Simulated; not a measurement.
# Collinear magnetic orders of GdPd3

Wanted: the moments of GdPd3 and the energy of each order that was tried.

Program: an electronic-structure code. Level of theory: PBEsol with U = 6 eV on Gd f; plane-wave spin-polarised DFT, collinear, default PAW files, self-consistent single point. Results are calculated unless marked as measured.

This is a report of a sequence of runs, with most program output left out.

The database entry behind the starting cell differs from later determinations by our own check (about 0.3 % short), so it need not match the best structure at ambient conditions.

### 1. Starting point

It takes space group Pm-3m (No. 221, cubic). The conventional cell has a = 4.080 Å, b = 4.080 Å, c = 4.080 Å, α = 90.00°, β = 90.00°, γ = 90.00°. Nearest to Gd lie 12 Pd at 2.88 Å. Nearest to Pd lie 4 Gd at 2.88 Å and 8 Pd at 2.88 Å. Farther neighbours are not listed.

### 2. Run 1 (ferro +)

The first start has every moment pointing the same way.

File input.yaml:

```yaml
crystal:
  lattice:
    - [4.08, 0.0, 0.0]
    - [0.0, 4.08, 0.0]
    - [0.0, 0.0, 4.08]
  atoms:
    - { symbol: Gd, position: [0.0, 0.0, 0.0], spin: 7.0 }
    - { symbol: Pd, position: [0.0, 0.5, 0.5] }
    - { symbol: Pd, position: [0.5, 0.0, 0.5] }
    - { symbol: Pd, position: [0.5, 0.5, 0.0] }
magnetization:
  spin_polarized: true
kpoints:
  mp_grid: { grid: [10, 10, 10] }
hamiltonian:
  xc: pbesol
  hubbard: { sites: [{ species: Gd, l: f, u_eff: 6.0 }] }
scf:
  occupations: { method: fermi_dirac, width: 0.05 }
  lower_state_search: "off"
checkpoint:
  write: ground.run
  compress: false
  write_wavefunctions: false
  write_every: 100000
output:
  write_density: true
  write_potential: true
  elf: true
  volumetric_format: npy
```

The run is started by

```sh
dft run input.yaml --threads 4 --pin off --max-ram 8192MiB --backend cpu --events-out ev --progress --plain --runs-dir out
```

It took 19 s on 4 threads of Arm Neoverse N1, shared host; peak memory 0.61 GiB.

Site moment by atom:

| atom | site moment (μB) |
| --- | --- |
| Gd1 | 7.02 |
| Pd2 | -0.02 |
| Pd3 | -0.02 |
| Pd4 | -0.02 |

The run ends ferromagnetic, with moments up to 7.02 μB.

Spin density in the ac plane at fractional y = 0.000, with atoms of Gd and Pd within 0.2 Å of it.

Ten even steps from '0' (0 e/Å³) to '9' (14 e/Å³), each cell a mean:
```
74000000000025
21000000000002
00000000000000
00000000000000
00000000000000
00000000000000
00000000000000
00000000000000
00000000000000
00000000000000
00000000000000
10000000000000
63000000000014
96100000000027
```
Columns run along a (4.1 Å), rows up along c (4.1 Å). Atoms in or near the plane, at fractional coordinates: Gd at (0.00, 0.00), Pd at (0.50, 0.50).

Valence density in the ac plane at fractional y = 0.000, with atoms of Gd and Pd within 0.2 Å of it. It is the smooth field of the valence electrons, not physical close to the nuclei.

Ten even steps from '_' (0 e/Å³) to '@' (14 e/Å³), each cell a mean:
```
%%**::__________________--**
==--..__________________::--
..__________________________
____________________________
__________..----::..________
__________--####++::________
________..==@@@@##--________
________..==%%@@##--________
__________..====--..________
____________....____________
____________________________
::::____________________..::
##++::__________________--**
@@##::________________..==%%
```
Columns run along a (4.1 Å), rows up along c (4.1 Å). Atoms in or near the plane, at fractional coordinates: Gd at (0.00, 0.00), Pd at (0.50, 0.50).

ELF in the ac plane at fractional y = 0.000, with atoms of Gd and Pd within 0.2 Å of it. It is the smooth field of the valence electrons, not physical close to the nuclei.

Ten even steps from '0' (0.10) to '9' (0.82), each cell a mean:
```
58960011002798
99840011101599
87300122110157
22001233321012
00013455542100
01124554553110
11124532453211
11124543553211
00113555542100
00012344431000
75201122210046
99620111100389
79950011102798
17970011002895
```
Columns run along a (4.1 Å), rows up along c (4.1 Å). Atoms in or near the plane, at fractional coordinates: Gd at (0.00, 0.00), Pd at (0.50, 0.50).

### 3. Start 2: antiferro q=(0,1/2,1/2) +−

Wavevectors q are in fractions of the reciprocal vectors of the first cell as typed.

Opposed moments come next; the k mesh has the same density, so that energies compare.

The cell is doubled to 8 atoms to hold this order.

input.yaml, the sections that differ from step 2:

```yaml
crystal:
  lattice:
    - [4.08, 0.0, 0.0]
    - [0.0, 8.16, 0.0]
    - [0.0, 4.08, 4.08]
  atoms:
    - { symbol: Gd, position: [0.0, 0.0, 0.0], spin: 7.0 }
    - { symbol: Gd, position: [0.0, 0.5, 0.0], spin: -7.0 }
    - { symbol: Pd, position: [0.0, 0.0, 0.5] }
    - { symbol: Pd, position: [0.0, 0.5, 0.5] }
    - { symbol: Pd, position: [0.5, 0.75, 0.5] }
    - { symbol: Pd, position: [0.5, 0.25, 0.5] }
    - { symbol: Pd, position: [0.5, 0.25, 0.0] }
    - { symbol: Pd, position: [0.5, 0.75, 0.0] }
kpoints:
  mp_grid: { grid: [10, 5, 10] }
# magnetization, hamiltonian, scf, checkpoint: as in step 2
# output: removed
```

Elapsed: 58 s, on 4 threads; peak memory 1.6 GiB.

Site moment by atom:

| atom | site moment (μB) |
| --- | --- |
| Gd1 | 7.02 |
| Gd2 | -7.02 |
| Pd3 | 0.00 |
| Pd4 | 0.00 |
| Pd5 | 0.00 |
| Pd6 | 0.00 |
| Pd7 | 0.00 |
| Pd8 | 0.00 |

The run ends antiferromagnetic, with moments up to 7.02 μB, 0.446 meV an atom above the first run in free energy.

### 4. Run 3 (antiferro q=(1/2,1/2,1/2) +−)

The density is converged from the given moments; the state reached depends on that start.

This order needs a doubled cell of 8 atoms.

This run holds the same structure in another cell (a 4.080 → 8.160 Å, b 8.160 → 5.770 Å, α 45.0 → 60.0°, β 90.0 → 45.0°, γ 90.0 → 45.0°).

input.yaml, the sections that differ from step 3:

```yaml
crystal:
  lattice:
    - [8.16, 0.0, 0.0]
    - [4.08, 4.08, 0.0]
    - [4.08, 0.0, 4.08]
  atoms:
    - { symbol: Gd, position: [0.0, 0.0, 0.0], spin: 7.0 }
    - { symbol: Gd, position: [0.5, 0.0, 0.0], spin: -7.0 }
    - { symbol: Pd, position: [0.5, 0.5, 0.5] }
    - { symbol: Pd, position: [0.0, 0.5, 0.5] }
    - { symbol: Pd, position: [0.0, 0.0, 0.5] }
    - { symbol: Pd, position: [0.5, 0.0, 0.5] }
    - { symbol: Pd, position: [0.0, 0.5, 0.0] }
    - { symbol: Pd, position: [0.5, 0.5, 0.0] }
kpoints:
  mp_grid: { grid: [5, 10, 10] }
# magnetization, hamiltonian, scf, checkpoint: as in step 3
```

Elapsed: 23 s, on 4 threads; peak memory 1 GiB.

Site moment by atom:

| atom | site moment (μB) |
| --- | --- |
| Gd1 | 7.02 |
| Gd2 | -7.02 |
| Pd3 | 0.00 |
| Pd4 | 0.00 |
| Pd5 | 0.00 |
| Pd6 | 0.00 |
| Pd7 | 0.00 |
| Pd8 | 0.00 |

The run ends antiferromagnetic, with moments up to 7.02 μB.

### 5. Start 4: antiferro q=(0,0,1/2) +−

A self-consistent run from these starting moments shows which magnetic state they lead to.

This order needs a doubled cell of 8 atoms.

This run holds the same structure in another cell (a 8.160 → 4.080 Å, b 5.770 → 4.080 Å, c 5.770 → 8.160 Å, α 60.0 → 90.0°, β 45.0 → 90.0°, γ 45.0 → 90.0°).

input.yaml, the sections that differ from step 4:

```yaml
crystal:
  lattice:
    - [4.08, 0.0, 0.0]
    - [0.0, 4.08, 0.0]
    - [0.0, 0.0, 8.16]
  atoms:
    - { symbol: Gd, position: [0.0, 0.0, 0.0], spin: 7.0 }
    - { symbol: Gd, position: [0.0, 0.0, 0.5], spin: -7.0 }
    - { symbol: Pd, position: [0.0, 0.5, 0.25] }
    - { symbol: Pd, position: [0.0, 0.5, 0.75] }
    - { symbol: Pd, position: [0.5, 0.0, 0.25] }
    - { symbol: Pd, position: [0.5, 0.0, 0.75] }
    - { symbol: Pd, position: [0.5, 0.5, 0.0] }
    - { symbol: Pd, position: [0.5, 0.5, 0.5] }
kpoints:
  mp_grid: { grid: [10, 10, 5] }
# magnetization, hamiltonian, scf, checkpoint: as in step 4
```

It took 45 s on 4 threads; peak memory 1.5 GiB; 2.9 min of CPU time.

The run ends antiferromagnetic, with moments up to 7.02 μB, 0.700 meV an atom above the first run in free energy.

### 6. Energies of the orders

Lowest of the starts tried; no proof of the ground state. Ranking, by row:

| typed order | final state | order kept | energy over the lowest (meV an atom) | energy (meV a magnetic atom) | largest moment (μB) | net moment (μB a cell) | atoms |
| --- | --- | --- | --- | --- | --- | --- | --- |
| ferro + | ferromagnetic | yes | 0 | 0 | 7.025 | 7.1 | 4 |
| antiferro q=(1/2,1/2,1/2) +- | antiferromagnetic | yes | 0.021 | 0.085 | 7.022 | 0 | 8 |
| antiferro q=(0,1/2,1/2) +- | antiferromagnetic | yes | 0.446 | 1.783 | 7.021 | 0 | 8 |
| antiferro q=(0,0,1/2) +- | antiferromagnetic | yes | 0.7 | 2.798 | 7.019 | 0 | 8 |

### 7. Against a Heisenberg model

Couplings from a run on the lowest state (constrained moments), the nearest shells, then any above a tenth of the largest J:

| pair | distance (Å) | mean J (meV) | range within the shell (meV) |
| --- | --- | --- | --- |
| Gd–Gd | 4.08 | -0.160 | 0 |
| Gd–Gd | 5.77 | 0.0648 | 0 |
| Gd–Gd | 7.07 | 0.0454 | 0 |
| Gd–Gd | 8.16 | 0.0132 | 0 |
| Gd–Gd | 9.12 | 0.0147 | 0 |

With E = −Σ J e·e over ordered pairs, summed pair by pair out to 9.99 Å, the orders cost (meV a magnetic atom):

| typed order | self-consistent | from the couplings |
| --- | --- | --- |
| ferro + | 0.0 | 0.0 |
| antiferro q=(1/2,1/2,1/2) +- | 0.1 | -0.5 |
| antiferro q=(0,1/2,1/2) +- | 1.8 | 0.3 |
| antiferro q=(0,0,1/2) +- | 2.8 | 1.5 |

### 8. Outcome

| Quantity | Value |
| --- | --- |
| lowest state found | ferromagnetic (typed ferro +) |
| largest site moment in that state | 7.02 μB |
| net moment a cell in that state | 7.1 μB |
| next state | antiferromagnetic, 0.0848 meV a magnetic atom higher |

In words: Of the runs that finished, the ferromagnetic state from the start «ferro +» lies lowest, with moments up to 7.02 μB, 0.085 meV a magnetic atom below the next, an antiferromagnetic state. The two lowest states lie so close that the mesh, the functional or spin–orbit coupling could swap them. The moments on Gd change by no more than 1 % between the orders, so they keep their size. The couplings rank the orders otherwise than the self-consistent runs; why was not tested. These are free energies at a smearing of 0.05 eV; extrapolated to zero width the step to the next state is 1.21 meV a magnetic atom.

What this leaves open: Only free energies at a smearing of 0.05 eV are compared; with states at the Fermi level the differences shift at zero width. Only 4 distinct collinear end states were compared; further patterns, canted and longer-period orders are not in the ranking. The cell is a database entry; whether it is the phase that this substance takes at low temperature was not checked, so the results belong to this structure alone. The program's own search for lower states was off in the run that this rests on. The 4f shell is half filled, so it carries no orbital moment to first order.

[Logs and program files are shortened in this print: banners, set-up blocks, solver, clock and traceback lines can be left out without a mark of their own.]

[Logs are printed without paths, hosts, clocks, repeated set-up lines and the standing remarks that a program may print on its own settings, such as how far it seeks lower states.]

[Hosts, paths, dates, database ids (printed as entryN), source tags and the programs' standing remarks are cut or masked in the printed files.]

[Where a cell is said to come from a database of computed structures, the database is the Materials Project.]
